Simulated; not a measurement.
# As_Al-Te_O in Al2O3 (R-3c), charge +1, part 2 of 2

How does the lattice of Al2O3 (R-3c) respond to As_Al-Te_O at charge +1, and which states lie at the filling edge? The model is a cell of 80 host atoms with 1 Al and 1 O taken out and 1 As and 1 Te put in.

Plane-wave PAW DFT, PBEsol; relaxation and single points of a defect supercell at fixed charge in a uniform background.

So far: Starting point; Geometry, PBEsol.

## (3) Single point on the relaxed structure

Level of this step: plane-wave PAW DFT, PBEsol; single point of a charged defect supercell on the structure relaxed with PBEsol; PAW set soft_1.

Defect states can disperse in a cell of this size, so the energy is taken again at a 2×2×2 shifted mesh, on the relaxed structure. This run also reports how far each state near the gap is spread, and the spin density at the nuclei.

The sampling is now a 2×2×2 shifted mesh.

Contents of qp1_M1.point/input.yaml:

```yaml
crystal:
  checkpoint: "../qp1_M1.relax.run"
  host: checkpoint
total_charge: 1
basis:
  ecutwfc: 420
  xc_grid: 2
hamiltonian:
  xc: pbesol
  pseudopotentials: { kind: paw, paw: { folder: soft_1 }, xc_functional: pbe }
kpoints:
  mp_grid: { grid: [2, 2, 2], shift: [0.5, 0.5, 0.5] }
magnetization:
  spin_polarized: true
  initial_magnetization: 1
  spin_locking: { lock_magnetization: hard }
scf:
  occupations: { method: fermi_dirac, width: 0.01 }
  max_iter: 60
output:
  forces: true
  eigenvalues: true
  charged_corrections:
    epsilon: [3.29, 3.29, 3.26]
    static_epsilon: [9.66, 9.66, 11.75]
    defect_position: [0.525512, 0.35197, 0.449054]
  eigenstates: { localisation: true }
  populations: true
  efg: {}
checkpoint:
  read: "../qp1_M1.relax.run"
  write: "../qp1_M1.point.run"
  compress: false
  write_wavefunctions: false
  write_every: 100000
```

Started as:

```console
$ dft run input.yaml --threads 4 --pin off --max-ram 7536MiB --backend cpu --events-out ev --progress --plain --runs-dir out
```

Numbers of over 12 decimals in the logs are rounded to 6 here.

The program printed:

```text
[...]
crystal.checkpoint: the structure is that of <dir>, a `relax` run, at its step 10: its result, under pbesol at a charge of 1 e; 80 atoms read, 0 with a starting moment; crystal.structure_sha256 for this input is
Te: output.efg is read without spin–orbit coupling, which moves field gradients at and beside such atoms by some per cent and up to a factor of two; PAW files take it under magnetization.noncollinear and magnetization.spin_orbit
[...]
Crystal: 80 atoms, lattice volume = 684.717 Å³
Basis set: ecut = 420 eV, 13355 PW (Γ), exchange–correlation on 144×144×144 points (8 copies of the dense FFT grid, shifted against one another)
Bands: 283, of which v1, the nominal top of the filled ones, is band 203 counted from 1 (202 counted from 0)
Symmetry: 1 space group operations
[...]
k-points: 4 of 8 (time reversal used)
[...]
Stability of the state it starts from, as read at its close in the collinear treatment: not read negative (Ritz values of 1 − χ₀K, real part plus size of imaginary part, from 1.0 to 1.6, by its mixing steps under no symmetry); [...]
Starting moments: Σ|m| = 1 μB on 80 of 80 sites; this step starts from the density that it was given
[...]
iter 1 solved again at ethr=4.06e-7 eV; its pass at ethr=3.10e-3 eV (dr2=1.64e-3 eV) is discarded
[...]
SCF iter   7: F=-54453.088487 eV  HF=-54453.088487 eV  |F-HF|=4.76e-9  |Δ(HF+E_count)|=   2.31e-9  Δρ=8.31e-7 (↑8.31e-7 ↓7.50e-7)  dr2=1.34e-8  dr2_m=4.02e-10  M=1.000 μB ∫|m|=1.086 μB  ethr=2.47e-11  ⟨swp⟩=3.5  Hψ=5639  notcnv=0
SCF 1 converged in 7 iterations: F = -54453.088487 eV  dr2 = 1.34e-8
[...]
SCF converged after 7 iterations
[...]
Magnetization: 1.0000 μB (203.0000 up, 202.0000 down)
Absolute magnetization: 1.0726 μB (∫|ρ↑−ρ↓|, with the PAW one-centre terms)
[...]
Per-site moments (μB) at R_I (Å): [(-0.000247188, 0.757656), (0.141936, 0.773336), (0.000107081, 0.764083), [... 77 left out ...]
Free energy (F): -54453.088487 eV
[...]
Internal energy: -54453.088487 eV  (E = F + TS)
E sigma→0 (E₀):  -54453.088487 eV
Fermi energy:    11.328120 (↑ 12.382882, ↓ 10.915891) eV
[...]
--- Forces (eV/Å), atoms counted from 1 ---
  atom   1  Al    -0.01056706    -0.00508318     0.02554494
  atom   2  As     0.00464783     0.01785143     0.00352192
  [... 13 atoms left out ...]
  atom  16  O      0.02390554     0.01304862     0.00397646
  [... 1 atom left out ...]
  atom  18  O      0.00496369    -0.01166688    -0.01158978
  [... 1 atom left out ...]
  atom  20  O     -0.02089875    -0.00579478     0.00921834
  [... 5 atoms left out ...]
  atom  26  O     -0.00946315    -0.00436705     0.00219223
  [... 14 atoms left out ...]
  atom  41  Al    -0.00143706    -0.00484263     0.01805156
  [... 5 atoms left out ...]
  atom  47  O      0.01283623    -0.00795731    -0.00671441
  [... 1 atom left out ...]
  atom  49  Te     0.03258458    -0.01014744     0.04721741
  [... 3 atoms left out ...]
  atom  53  Al    -0.01452615     0.00811578    -0.00738776
  atom  54  Al    -0.01784623     0.02154382     0.00635609
  [... 26 atoms left out ...]
  max |Σ_I F_I| component: 1.15e-5 eV/Å
--- PAW observables at the nuclei: V_zz in 10²¹ V/m², potentials from the cell's mean, atoms counted from 1 ---
  [... 2 lines on atoms farther from the defect left out ...]
  atom   2  As V_zz =   -22.738956   η = 0.2156   by run symmetry: allowed
            electrostatic potential = -4515.414093 V   contact ρ = 240954.017457 e/Å³   contact ρ_s (e/Å³): all electrons +44.184530, valence +43.928618
  [... 26 lines on atoms farther from the defect left out ...]
  atom  16  O  V_zz =    +3.986801   η = 0.3643   by run symmetry: allowed
[...]
atom  18  O  V_zz =    +3.632049   η = 0.6147   by run symmetry: allowed
[...]
atom  20  O  V_zz =    +6.792414   η = 0.3182   by run symmetry: allowed
[...]
atom  26  O  V_zz =    -6.719328   η = 0.8291   by run symmetry: allowed
[...]
atom  41  Al V_zz =    -4.375023   η = 0.6503   by run symmetry: allowed
[...]
atom  47  O  V_zz =    -6.786936   η = 0.1810   by run symmetry: allowed
[...]
atom  49  Te V_zz =   +68.726364   η = 0.0544   by run symmetry: allowed
[...]
atom  53  Al V_zz =    -4.151099   η = 0.2962   by run symmetry: allowed
[...]
atom  54  Al V_zz =    -3.563424   η = 0.4306   by run symmetry: allowed
[...]
F Makov-Payne    = n/a  (the rows are of the electrons' constant alone; dft place-levels tells what screens the charge)
[...]
--- Band table (eV; the first three rows and the last of 8) ---
[...]
[... further k-points left out ...]
--- Löwdin populations: 80 sites ---
  site symbol       q [e]    m [muB]
     0     Al      1.7551    -0.0024
     1     As     13.8073     0.3180
  [... 13 atoms left out ...]
    15      O      6.7815    -0.0003
  [... 1 atom left out ...]
    17      O      6.7793     0.0102
  [... 1 atom left out ...]
    19      O      6.6903     0.0582
  [... 5 atoms left out ...]
    25      O      6.7041     0.0654
  [... 14 atoms left out ...]
    40     Al      1.9180     0.0022
  [... 5 atoms left out ...]
    46      O      6.7650     0.0158
  [... 1 atom left out ...]
    48     Te     15.4925     0.1907
  [... 3 atoms left out ...]
    52     Al      1.8881    -0.0026
    53     Al      1.8828     0.0031
  [... 26 atoms left out ...]
  spilling = 0.007775 (of n_electrons = 405.000000)
```

The job ended after 2.5 min (4 threads of Arm Neoverse V1, shared host; peak memory 4.2 GiB).

Under PBEsol at a 2×2×2 shifted mesh the largest force component on this structure is 0.05 eV/Å.

From eigenstates.tsv, first k-point; energies on the run's zero. The participation number counts the atoms that a state is spread over, of 80; bands count from 0.

```tsv
spin	band	energy (eV)	occupation	participation	largest share on	share
down	196	8.063	1.00	35.7	O15	0.07
down	197	8.095	1.00	18.5	O80	0.16
down	198	8.133	1.00	20.8	O58	0.16
down	199	8.784	1.00	14.9	Te49	0.12
down	200	9.844	1.00	7.6	Te49	0.31
down	201	10.315	1.00	5.3	Te49	0.40
down	202	11.503	0.00	7.4	As2	0.24
down	203	13.871	0.00	5.8	As2	0.38
down	204	14.726	0.00	71.6	As2	0.04
down	205	15.066	0.00	8.3	As2	0.30
down	206	15.770	0.00	14.5	As2	0.19
up	197	8.074	1.00	16.9	O80	0.17
up	198	8.119	1.00	22.3	O58	0.15
up	199	8.708	1.00	15.5	Te49	0.12
up	200	9.787	1.00	7.7	Te49	0.31
up	201	10.255	1.00	5.4	Te49	0.40
up	202	11.062	1.00	7.4	As2	0.24
up	203	13.614	0.00	5.5	As2	0.39
up	204	14.689	0.00	59.5	As2	0.06
up	205	14.874	0.00	9.2	As2	0.28
up	206	15.593	0.00	12.2	As2	0.21
up	207	16.058	0.00	42.5	Al41	0.06
```

Under PBEsol at the first k-point of a 2×2×2 shifted mesh, the highest filled state is spin up, spread over 7 of 80 atoms, and the lowest empty one, 0.44 eV above it, is spin down, spread over 7 of 80 atoms.

Löwdin populations of the atoms near the centre, and their excess over far atoms of the same element, which can also hold differences between inequivalent host sites (the log counts sites from 0):

```tsv
atom	distance from the centre (Å)	electrons	excess
Te49	0.95	15.492	-
As2	1.36	13.807	-
O18	2.29	6.779	0.006
O47	2.37	6.765	-0.008
O20	2.41	6.690	-0.083
O26	2.44	6.704	-0.069
Al53	2.46	1.888	0.153
O16	2.83	6.781	0.009
```

The largest moments in the atoms' spheres: O25 0.20, As2 0.14, Te49 0.07, O26 0.07, O20 0.06, O80 0.02 μB.

Contact couplings A = (2/3) μ0 ge μB gN μN ρs / (2S h), for each element's most abundant magnetic isotope:

```tsv
atom	isotope	distance from the centre (Å)	contact spin density (e/Å³)	A (MHz)
As2	75As	1.36	44.2	5028.1
O25	17O	3.17	1.15	-103.1
Te49	125Te	0.95	0.464	-97.8
O20	17O	2.41	0.528	-47.5
O26	17O	2.44	0.516	-46.4
O80	17O	3.39	0.225	-20.3
Al64	27Al	3.51	0.0953	16.5
O58	17O	3.59	0.141	-12.7
Al11	27Al	3.12	0.0624	10.8
Al54	27Al	2.95	0.0537	9.3
```

From the caveats of place-levels on the PBEsol run of this state at a 2×2×2 shifted mesh, each cut to its opening words:

- charge +1 (1 μB): it parts from the run at its places by a charge that spreads by about 1.8 Å along one vector (1.4 Å or more is wide), by the spins about the atoms, where the [...]
- charge +1 (1 μB): its displacements don't fall off away from the defect: farther atoms stand 0.041 Å off the host's places

## (4) Results

```json
{
  "charge": "+1",
  "total moment": "1.00 μB, locked in the input",
  "energy gained in the first finished relaxation of this state as set up": "17.80 eV, from the randomly displaced start",
  "largest displacement from the ideal sites": "0.58 Å",
  "atoms nearest to the centre": "Te 0.95, As 1.36, O 2.29, O 2.37, O 2.41, O 2.44, Al 2.46 Å",
  "correction by place-levels, image charge and alignment (PBEsol)": "0.89 eV",
  "highest filled state at the first k-point": "spin up, spread over 7 of 80 atoms",
  "lowest empty state at the first k-point": "0.44 eV above it, spin down, spread over 7 of 80 atoms",
  "largest moment in an atom's sphere": "0.20 μB on O25",
  "largest contact hyperfine coupling": "5028 MHz (75As, As2)"
}
```

What this shows: At charge +1 the cell relaxes by 17.80 eV from its start (a figure that depends in part on that start) in its first finished relaxation; after the last one (PBEsol) atoms stand up to 0.58 Å from the ideal sites; at the first k-point the highest filled state is spread over 7 of 80 atoms and the lowest empty one lies 0.44 eV above it. place-levels (PBEsol) holds charge +1 at 1 μB, and puts (+1/0) at 2.64 eV above the valence top, with a gap of 6.04 eV. The energy fell by 17.795 eV from the randomly displaced start; against the sites as typed, Al41 ends farthest off, by 0.58 Å, once the mean shift is taken out. Against a neutral run at the same places, place-levels reads the difference in charge as wide (1.82 Å where it is widest against the cell, wide from 1.36 Å); the carrier so read can be that of either run. What this leaves open: PBEsol makes the gap too small and tends to spread out bound carriers; spin–orbit coupling, which can matter with heavy atoms, is left out.

[Logs are printed without paths, hosts, clocks, repeated set-up lines and the standing remarks that a program may print on its own settings, such as how far it seeks lower states.]

[Hosts, paths, dates, database ids (printed as entryN), source tags and the programs' standing remarks are cut or masked in the printed files.]

[A defect's name tells the site on which it was built; relaxed atoms can leave that site.]

[For some hosts the program warned that the k-mesh of the response run may be too coarse for force constants and the static dielectric constant; such warnings are not shown here.]
